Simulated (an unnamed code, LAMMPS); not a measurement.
**What do other settings change for free surface of aqueous N(CH3)4+ and Cl-, 4.5 mol of salt per kg of water at 280 K (219 atoms)?**

The cell holds 219 atoms: 16 C, 4 N, 146 H, 49 O and 4 Cl. Cell: a = 12.255 Å, b = 12.255 Å, c = 26.521 Å, α = 90.0°, β = 90.0°, γ = 90.0°. 49 H2O, 4 N(CH3)4+, 4 Cl- placed at random, at 1.01 g/cm³, as a film with 12 Å of vacuum; overlaps pushed apart, then 10 ps at 320 K with Joung-Cheatham ions (J. Phys. Chem. B 112, 9020 (2008)); MMFF94 bonds, angles, torsions, charges and radii (Halgren, J. Comput. Chem. 17, 490 (1996)) in harmonic and 12-6 forms; SPC/E water (Berendsen, Grigera and Straatsma, J. Phys. Chem. 91, 6269 (1987)); charges of ions scaled by 0.85. Snapshot after 20 ps at 280 K and fixed volume. Vacuum lies along c.

Geometry: as built.

Reference run: Kohn-Sham DFT, PBE+D4, PAW (set soft_2), plane waves (unnamed code), cutoff 750 eV, Γ point, fixed occupations.

```
r.m.s. force component                           : 0.5937 eV/Å
gap (highest filled to lowest empty level) : 4.017 eV
SCF cycles                                       : 8
time                                             : 28 s on 8 threads of Intel Xeon Platinum 8488C (Sapphire Rapids), shared host
```

**Question.** The same geometry is run again with each of these changes. How far do the results move, and how long does each run take?
- support functions medium
- support functions low
- support functions medium, spacing 0.33 Å
- support functions medium, spacing 0.275 Å
- support functions medium, spacing 0.238 Å
- support functions medium, spacing 0.211 Å
- support functions medium, spacing 0.165 Å
- support functions medium, spacing 0.147 Å

Each row is set against the run with plane waves at 750 eV (Kohn-Sham DFT, PBE+D4, PAW (set soft_2), plane waves; r.m.s. force component 0.594 eV/Å). Energies are set beside the reference only for runs with its functional, potentials and electron count. Times are for 8 threads of Intel Xeon Platinum 8488C (Sapphire Rapids), shared host.

```csv
run,"Δ force, r.m.s. (meV/Å)",share of r.m.s. force (%),Δ energy (meV/atom),Δ gap (eV),cycles,time,host memory (GiB)
reference,-,-,-,-,8,28 s,12
support functions medium,1.63,0.275,-0.602,-1.0e-4,16,1.7 min,7.3
support functions low,1.62,0.273,-0.594,-7.0e-4,14,92 s,6.8
"support functions medium, spacing 0.33 Å",28.5,4.79,-1.000,-0.0033,16,46 s,4.3
"support functions medium, spacing 0.275 Å",9.08,1.53,-2.20,-3.0e-4,16,46 s,4.4
"support functions medium, spacing 0.238 Å",1.78,0.301,-1.54,2.0e-4,16,58 s,5.2
"support functions medium, spacing 0.211 Å",1.38,0.233,-0.720,2.0e-4,16,80 s,6.2
"support functions medium, spacing 0.165 Å",1.80,0.303,-0.656,-2.0e-4,16,2.7 min,10
"support functions medium, spacing 0.147 Å",1.70,0.287,-0.653,-2.0e-4,15,2.8 min,11
```

Among numerical settings the force difference runs from 1.4 meV/Å (support functions medium, spacing 0.211 Å) to 28 meV/Å (support functions medium, spacing 0.33 Å). At 219 atoms the fastest of the runs at a preset level, support functions low, takes 3.3 times the time of plane waves, in 14 SCF cycles against 8. Differences between support functions and plane waves include what basis error the plane-wave run still has. As the typed spacing goes from 0.147 to 0.33 Å, the force difference goes from 1.7 to 28 meV/Å (not steadily; the least is 1.4 at 0.211 Å), and the time from 2.8 min to 46 s. 

[Logs are printed without paths, hosts, clocks, repeated set-up lines and the standing remarks that a program may print on its own settings, such as how far it seeks lower states.]

[Hosts, paths, dates, database ids (printed as entryN), source tags and the programs' standing remarks are cut or masked in the printed files.]

[The MMFF94 radii named for the starting cell were scaled by 0.96; in molecules described by MMFF94, hydrogen bound to N, O or S took a small fixed 12-6 site in their place.]
